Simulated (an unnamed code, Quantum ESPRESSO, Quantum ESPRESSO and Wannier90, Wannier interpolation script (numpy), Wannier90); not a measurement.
# MgCd: intrinsic spin Hall effect

How well does MgCd turn a charge current into a spin current?

Method: PBE, plane waves, spinors with spin–orbit coupling; Wannier interpolation, in Quantum ESPRESSO and Wannier90.

This is a report of a sequence of runs, with most program output left out.

## (1) Starting point

Symmetry: P-6m2, No. 187, hexagonal system. Conventional cell: a = 3.168 Å, b = 3.168 Å, c = 4.933 Å, α = 90.00°, β = 90.00°, γ = 120.00°. Mg has 6 Cd at 3.07 Å and 6 Mg at 3.17 Å nearest. Cd has 6 Mg at 3.07 Å and 6 Cd at 3.17 Å nearest. Farther neighbours are not listed.

Structure file:

```cif
data_structure
_symmetry_space_group_name_H-M 'P-6m2'
_symmetry_Int_Tables_number 187
_cell_length_a 3.1683
_cell_length_b 3.1683
_cell_length_c 4.9327
_cell_angle_alpha 90.000
_cell_angle_beta 90.000
_cell_angle_gamma 120.000
_cell_volume 42.88
loop_
_atom_site_label
_atom_site_type_symbol
_atom_site_symmetry_multiplicity
_atom_site_Wyckoff_symbol
_atom_site_fract_x
_atom_site_fract_y
_atom_site_fract_z
_atom_site_occupancy
Mg1 Mg 1 b 0.00000 0.00000 0.50000 1
Cd1 Cd 1 e 0.66667 0.33333 0.00000 1
```

The cell is taken from the Materials Project. The cell comes from a database of computed structures and need not be a phase that has been made.

## (2) Self-consistent run

Without spin–orbit coupling the spin Hall conductivity of a non-magnetic crystal vanishes, so the run uses two-component states. It also sets the energy scale for the windows of the Wannier step.

Contents of scf.in:

```
&control
  calculation = 'scf', prefix = 'w', outdir = './tmp', pseudo_dir = './pseudo'
/
&system
  ibrav = 0, nat = 2, ntyp = 2
  ecutwfc = 87
  occupations = 'smearing', smearing = 'mp', degauss = 0.009996
  nbnd = 45
  noncolin = .true., lspinorb = .true.
/
&electrons
  conv_thr = 1e-09, mixing_beta = 0.7, mixing_mode = 'plain', electron_maxstep = 100
/
CELL_PARAMETERS angstrom
 3.16834334 0.00000000 0.00000000
 -1.58417167 2.74386582 0.00000000
 0.00000000 0.00000000 4.93269306
ATOMIC_SPECIES
 Mg 1.0 Mg.upf
 Cd 1.0 Cd.upf
ATOMIC_POSITIONS crystal
 Mg 0.00000000 0.00000000 0.50000000
 Cd 0.66666667 0.33333333 0.00000000
K_POINTS automatic
 8 8 4 0 0 0
```

Command:

```
> OMP_NUM_THREADS=1 mpirun -n 2 pw.x -nk 2 -in scf.in > scf.out
```

Wall time 74 s (2 MPI ranks of Arm Neoverse V1, shared host).

Read from the output:

- Fermi energy: 10.71 eV

The run, held to time reversal, converged; its Fermi energy lies at 10.71 eV on this program's zero.

## (3) States along a path

A path that lies mostly off the mesh serves as the test of the interpolation.

Contents of bands.in:

```
&control
  calculation = 'bands', prefix = 'w', outdir = './tmp', pseudo_dir = './pseudo', verbosity = 'low'
/
&system
  ibrav = 0, nat = 2, ntyp = 2
  ecutwfc = 87
  occupations = 'smearing', smearing = 'mp', degauss = 0.009996
  nbnd = 45
  noncolin = .true., lspinorb = .true.
/
&electrons
  conv_thr = 1e-09, mixing_beta = 0.7, mixing_mode = 'plain', electron_maxstep = 100, diago_full_acc = .true.
/
CELL_PARAMETERS angstrom
 3.16834334 0.00000000 0.00000000
 -1.58417167 2.74386582 0.00000000
 0.00000000 0.00000000 4.93269306
ATOMIC_SPECIES
 Mg 1.0 Mg.upf
 Cd 1.0 Cd.upf
ATOMIC_POSITIONS crystal
 Mg 0.00000000 0.00000000 0.50000000
 Cd 0.66666667 0.33333333 0.00000000
K_POINTS crystal_b
6
 0.00000000 0.00000000 0.00000000 10
 0.50000000 -0.00000000 0.00000000 10
 0.33333333 0.33333333 0.00000000 10
 0.00000000 0.00000000 0.00000000 10
 0.00000000 0.00000000 0.50000000 10
 0.50000000 -0.00000000 0.50000000 10
```

Command:

```
> OMP_NUM_THREADS=1 mpirun -n 2 pw.x -nk 2 -in bands.in > bands.out
```

The job ended after 2.3 min (2 MPI ranks; 4.6 min of CPU time).

## (4) Non-self-consistent run

This interface needs every point of a uniform mesh, without symmetry, and many empty states for the outer window.

Contents of nscf.in:

```
&control
  calculation = 'nscf', prefix = 'w', outdir = './tmp', pseudo_dir = './pseudo', verbosity = 'low'
/
&system
  ibrav = 0, nat = 2, ntyp = 2
  ecutwfc = 87
  occupations = 'smearing', smearing = 'mp', degauss = 0.009996
  nbnd = 70
  noncolin = .true., lspinorb = .true.
  nosym = .true., noinv = .true.
/
&electrons
  conv_thr = 1e-09, mixing_beta = 0.7, mixing_mode = 'plain', electron_maxstep = 100, diago_full_acc = .true.
/
CELL_PARAMETERS angstrom
 3.16834334 0.00000000 0.00000000
 -1.58417167 2.74386582 0.00000000
 0.00000000 0.00000000 4.93269306
ATOMIC_SPECIES
 Mg 1.0 Mg.upf
 Cd 1.0 Cd.upf
ATOMIC_POSITIONS crystal
 Mg 0.00000000 0.00000000 0.50000000
 Cd 0.66666667 0.33333333 0.00000000
K_POINTS crystal
75
 0.0000000000 0.0000000000 0.0000000000 0.01333333
 0.0000000000 0.0000000000 0.3333333333 0.01333333
 0.0000000000 0.0000000000 0.6666666667 0.01333333
 ... (the rest of the uniform mesh)
```

Command:

```
> OMP_NUM_THREADS=1 mpirun -n 2 pw.x -nk 2 -in nscf.in > nscf.out
```

Elapsed: 7.3 min, on 2 MPI ranks.

## (5) Overlaps, projections and spin matrices

Overlaps between neighbouring points give spreads and the position operator; the spin matrices serve the spin current.

Contents of pw2wan.in:

```
&inputpp
  outdir = './tmp', prefix = 'w', seedname = 'w'
  write_mmn = .true., write_amn = .true., write_spn = .true., spn_formatted = .true.
/
```

Command:

```
> OMP_NUM_THREADS=1 mpirun -n 2 pw2wannier90.x -in pw2wan.in > pw2wannier90.out
```

The job ended after 66 s (2 MPI ranks).

## (6) Wannier90

The subspace is chosen for smoothness across the zone with the frozen states kept; with no localisation steps the functions are the projections of the trial orbitals on that subspace.

Contents of w.win:

```
num_wann = 26
num_bands = 54
exclude_bands = 1-16
dis_win_max = 32.04
dis_froz_max = 13.71
dis_num_iter = 100
dis_conv_tol = 1e-7
dis_mix_ratio = 0.8
num_iter = 0
conv_tol = 1e-6
conv_window = 4
num_print_cycles = 50
guiding_centres = true
spinors = true
spn_formatted = true
write_u_matrices = true
begin projections
f=0.000000,0.000000,0.500000:s;p
f=0.666667,0.333333,0.000000:s;p;d
end projections
begin unit_cell_cart
ang
 3.16834334 0.00000000 0.00000000
 -1.58417167 2.74386582 0.00000000
 0.00000000 0.00000000 4.93269306
end unit_cell_cart
begin atoms_frac
Mg 0.00000000 0.00000000 0.50000000
Cd 0.66666667 0.33333333 0.00000000
end atoms_frac
mp_grid = 5 5 3
begin kpoints
 0.0000000000 0.0000000000 0.0000000000
 0.0000000000 0.0000000000 0.3333333333
 0.0000000000 0.0000000000 0.6666666667
 ... (the rest of the uniform mesh)
end kpoints
```

Command:

```
> OMP_NUM_THREADS=1 mpirun -n 2 wannier90.x w > wannier90.out
```

Wannier90's subspace iteration was stopped at its cap, which is common practice; the check of the interpolation is the first test of the model.

This step gave:

```
gauge-invariant spread : 27.66 Å²
diagonal spread        : 0.8931 Å²
off-diagonal spread    : 20.97 Å²
total spread           : 49.52 Å²
```

## (7) Check of the interpolation

Before any sum the model is held against the path.

Contents of w.win:

```
(the same file with)
geninterp = true
```

Command:

```
> OMP_NUM_THREADS=1 postw90.x w > geninterp.out
```

Wannier model against the run's bands. The electronic bands at the labelled points (eV, zero at the Fermi level; # counts the bands kept):

```csv
point,#1,#2,#3,#4,#5,#6,#7,#8
Γ,-8.29,-8.29,-1.99,-1.99,-0.85,-0.85,10.71,10.71
halfway,-6.99,-6.99,-0.51,-0.51,0.17,0.17,4.32,4.32
M,-2.79,-2.79,-2.57,-2.57,2.76,2.76,3.50,3.50
halfway,-2.33,-2.33,-2.15,-2.15,2.90,3.00,3.39,3.44
K,-1.64,-1.63,-1.38,-1.32,-0.86,-0.75,4.53,4.75
halfway,-6.46,-6.46,-0.02,-0.02,0.62,0.62,4.07,4.07
Γ,-8.29,-8.29,-1.99,-1.99,-0.85,-0.85,10.71,10.71
halfway,-7.79,-7.79,-4.21,-4.21,2.37,2.37,11.26,11.26
A,-7.18,-7.18,-6.25,-6.25,7.13,7.13,7.51,7.51
halfway,-5.76,-5.76,-4.52,-4.52,5.77,5.78,6.00,6.00
L,-1.59,-1.59,-1.23,-1.23,-1.19,-1.19,-0.18,-0.18
```

The same for DFT:

```csv
point,#1,#2,#3,#4,#5,#6,#7,#8
Γ,-8.29,-8.29,-1.99,-1.99,-0.85,-0.85,10.58,10.58
M,-2.82,-2.82,-2.68,-2.68,2.46,2.46,3.30,3.30
K,-1.50,-1.50,-0.83,-0.75,-0.64,-0.54,3.87,3.90
Γ,-8.29,-8.29,-1.99,-1.99,-0.85,-0.85,10.58,10.58
A,-7.00,-7.00,-6.05,-6.05,5.51,5.51,7.31,7.31
L,-1.76,-1.76,-1.54,-1.54,-1.20,-1.20,0.16,0.16
```

Read from the output:

```yaml
miss_along_the_path_near_the_fermi_energy_r_m_s: 0.1463 eV
miss_along_the_path_near_the_fermi_energy_largest: 0.4485 eV
```

## (8) Interpolation on dense meshes

Now the model is summed over the zone. Several meshes show the convergence; the finer ones use the symmetry of the state to skip equivalent points.

A script takes Wannier90's subspace and gauge as they are, with no iterations of its own, and reads the exact spin matrices. Pairs of states closer than 0.02 eV are damped in the spin and orbital sums (the key broadening serves the optics alone). Meshes are rounded to multiples of the Wannier mesh, and the results are averaged over the point group, which imposes its zeros and equalities. The key l_leaves_out drops the listed p shells from the orbital operator. 

Contents of berry.in:

```
seed = w
model = wannier90
reduce_mesh = true
fermi_energy = 10.71265
temperature = 300
threads = 2
electrons = 14
meshes = 35 35 21  75 75 45  110 110 66
outer_window = 0.85 32.04
frozen_window = 0.85 13.71
l_leaves_out = 2 4  # p shells of the metals
broadening = 0.05
plane = -0.5 -0.5 -0.0  1 0 0  0 1 0
plane_points = 61
node_window = 0.2
node_mesh = 14
```

Command:

```
> python berry.py berry.in
```

Wall time 77 s (2 threads); peak memory 0.25 GiB.

The model misses the run's bands near the Fermi energy by more than 50 meV r.m.s. or 400 meV, so its sums are not taken as properties.

This step gave:

- least singular value of the projections: 0.2591
- miss along the path near the Fermi energy, r.m.s.: 0.1463 eV
- miss along the path near the Fermi energy, largest: 0.4485 eV

## (9) Spin Hall conductivity by postw90

postw90 gives one component by its own formula, as a check of size and sign.

Contents of w.win:

```
(the same file with)
berry = true
berry_task = shc
shc_method = qiao
berry_kmesh = 20 20 12
shc_alpha = 1
shc_beta = 2
shc_gamma = 3
kubo_adpt_smr = false
kubo_smr_fixed_en_width = 0.02
fermi_energy_min = 9.7127
fermi_energy_max = 11.7127
fermi_energy_step = 0.1
```

Command:

```
> OMP_NUM_THREADS=1 mpirun -n 2 postw90.x w > shc.out
```

T = 0 K, mesh [20, 20, 12]. Table of spin Hall conductivity, z:xy by shift of the Fermi energy, zero at the Fermi energy typed for the model:

```csv
shift of the Fermi energy (eV),"spin Hall conductivity, z:xy ((hbar/e) S/cm)"
-1.000,20
-0.900,-103
-0.800,40
-0.700,-75.7
-0.600,-400
-0.500,159
-0.400,329
-0.300,-104
-0.200,-36.5
-0.100,157
0.000,-219
0.100,56.6
0.200,-91.3
0.300,-22.8
0.400,119
0.500,-30.1
0.600,207
0.700,-36.6
0.800,-241
0.900,294
1.000,64.3
```

The scan is centred on the Fermi energy typed for the model. At zero temperature and on this coarse mesh it is a rough check.

## (10) What came out

```
Hall conductivities : none obtained
```

In words: No Hall value is taken from this chain: the model missed its limits, as told above.

[Logs and program files are shortened in this print: banners, set-up blocks, solver, clock and traceback lines can be left out without a mark of their own.]

[Logs are printed without paths, hosts, clocks, repeated set-up lines and the standing remarks that a program may print on its own settings, such as how far it seeks lower states.]

[Hosts, paths, dates, database ids (printed as entryN), source tags and the programs' standing remarks are cut or masked in the printed files.]

[Where a cell is said to come from a database of computed structures, the database is the Materials Project.]

[Lattice constants of own cells that a recipe calls measured were typed without a cited source.]

[This study's Quantum ESPRESSO runs used version 7.5.]
